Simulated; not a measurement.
# Collinear magnetic orders of Fe

Does Fe prefer parallel or opposed moments?

Main program and level: unnamed code; PBEsol; plane-wave spin-polarised DFT, collinear, default PAW files, self-consistent single point.

This is a report of a sequence of runs, with most program output left out.

The database entry behind the starting cell differs from later determinations by our own check (an axis about 0.7 % long against later determinations), so it need not match the best structure at ambient conditions.

In doubt: warnings of the run leave room for a lower electronic state (step 4), so energies may not be the lowest and differences between runs may mislead.

### 1. The starting structure

Symmetry: Im-3m, No. 229, cubic system. The conventional cell has a = 2.886 Å, b = 2.886 Å, c = 2.886 Å, α = 90.00°, β = 90.00°, γ = 90.00°. Nearest to Fe lie 8 Fe at 2.50 Å.

### 2. Start 1: ferro +

The density is converged from the given moments; the state reached depends on that start.

All moments start parallel, the simplest order.

input.yaml reads:

```yaml
crystal:
  lattice:
    - [-1.443, 1.443, 1.443]
    - [1.443, -1.443, 1.443]
    - [1.443, 1.443, -1.443]
  atoms:
    - { symbol: Fe, position: [0.0, 0.0, 0.0], spin: 2.8 }
magnetization:
  spin_polarized: true
kpoints:
  mp_grid: { grid: [22, 22, 22] }
hamiltonian:
  xc: pbesol
scf:
  occupations: { method: fermi_dirac, width: 0.15 }
checkpoint:
  write: ground.run
  compress: false
  write_wavefunctions: false
  write_every: 100000
```

Started as:

```bash
$ dft run input.yaml --threads 4 --pin off --max-ram 8192MiB --backend cpu --events-out ev --progress --plain --runs-dir out
```

Run time: 2.3 s. Hardware: 4 threads of Arm Neoverse V2, shared host; peak memory 0.35 GiB; 7.6 s of CPU time.

Site moment by atom:

| atom | site moment (μB) |
| --- | --- |
| Fe1 | 2.32 |

The run ends ferromagnetic, with moments up to 2.32 μB.

### 3. Start 2: antiferro q=(1/2,1/2,1/2) +−

Wavevectors q are in fractions of the reciprocal vectors of the first cell as typed.

Opposed moments come next; the k mesh has the same density, so that energies compare.

This order needs a doubled cell of 2 atoms.

input.yaml, the sections that differ from step 2:

```yaml
crystal:
  lattice:
    - [-2.886, 2.886, 2.886]
    - [0.0, 0.0, 2.886]
    - [0.0, 2.886, 0.0]
  atoms:
    - { symbol: Fe, position: [0.0, 0.0, 0.0], spin: 2.8 }
    - { symbol: Fe, position: [0.5, 0.0, 0.0], spin: -2.8 }
kpoints:
  mp_grid: { grid: [11, 22, 22] }
# magnetization, hamiltonian, scf, checkpoint: as in step 2
```

The job ended after 50 s (4 threads; peak memory 0.89 GiB).

Site moment by atom:

```
atom  site moment (μB)
 Fe1             -2.32
 Fe2             -2.32
```

The run ends ferromagnetic, with moments up to 2.32 μB; some typed moments turned over.

### 4. Order 3, typed as antiferro q=(0,0,1/2) +−

The cell is doubled to 2 atoms to hold this order.

This run holds the same structure in another cell (a 4.999 → 2.499 Å, b 2.886 → 2.499 Å, c 2.886 → 4.999 Å, α 90.0 → 109.5°, β 54.7 → 109.5°, γ 54.7 → 109.5°).

input.yaml, the sections that differ from step 3:

```yaml
crystal:
  lattice:
    - [-1.443, 1.443, 1.443]
    - [1.443, -1.443, 1.443]
    - [2.886, 2.886, -2.886]
  atoms:
    - { symbol: Fe, position: [0.0, 0.0, 0.0], spin: 2.8 }
    - { symbol: Fe, position: [0.0, 0.0, 0.5], spin: -2.8 }
kpoints:
  mp_grid: { grid: [22, 22, 11] }
# magnetization, hamiltonian, scf, checkpoint: as in step 3
```

Elapsed: 9.5 s, on 4 threads; peak memory 0.83 GiB; 34 s of CPU time.

Site moment by atom:

```
atom  site moment (μB)
 Fe1              2.08
 Fe2             -2.08
```

The run ends antiferromagnetic, with moments up to 2.08 μB, 196 meV an atom above the first run in free energy.

### 5. The states side by side

Lowest of the starts tried; no proof of the ground state; «order kept» is no where a typed moment turned over or fell under 0.15 μB. Ranking, by row:

| typed order | final state | order kept | energy over the lowest (meV an atom) | energy (meV a magnetic atom) | largest moment (μB) | net moment (μB a cell) | atoms |
| --- | --- | --- | --- | --- | --- | --- | --- |
| ferro + | ferromagnetic | yes | 0 | 0 | 2.319 | 2.276 | 1 |
| antiferro q=(1/2,1/2,1/2) +- | ferromagnetic | no | 0.001 | 0.001 | 2.319 | -4.552 | 2 |
| antiferro q=(0,0,1/2) +- | antiferromagnetic | yes | 196.4 | 196.4 | 2.076 | 0 | 2 |

### 6. Results

```yaml
lowest_state_found: ferromagnetic (typed ferro +)
largest_site_moment_in_that_state: 2.32 μB
net_moment_a_cell_in_that_state: 2.28 μB
next_state: antiferromagnetic, 196 meV a magnetic atom higher
```

Of the runs that finished, the ferromagnetic state from the start «ferro +» lies lowest, with moments up to 2.32 μB, 196 meV a magnetic atom below the next, an antiferromagnetic state. 1 of 3 starts lost or turned typed moments, so their energies belong to the state reached, not the one typed.

Caveats: Only free energies at a smearing of 0.15 eV are compared; with states at the Fermi level the differences shift at zero width. Only 2 distinct collinear end states were compared; further patterns, canted and longer-period orders are not in the ranking. The cell is a database entry; whether it is the phase that this substance takes at low temperature was not checked, so the results belong to this structure alone.

[Logs and program files are shortened in this print: banners, set-up blocks, solver, clock and traceback lines can be left out without a mark of their own.]

[Logs are printed without paths, hosts, clocks, repeated set-up lines and the standing remarks that a program may print on its own settings, such as how far it seeks lower states.]

[Hosts, paths, dates, database ids (printed as entryN), source tags and the programs' standing remarks are cut or masked in the printed files.]

[Where a cell is said to come from a database of computed structures, the database is the Materials Project.]
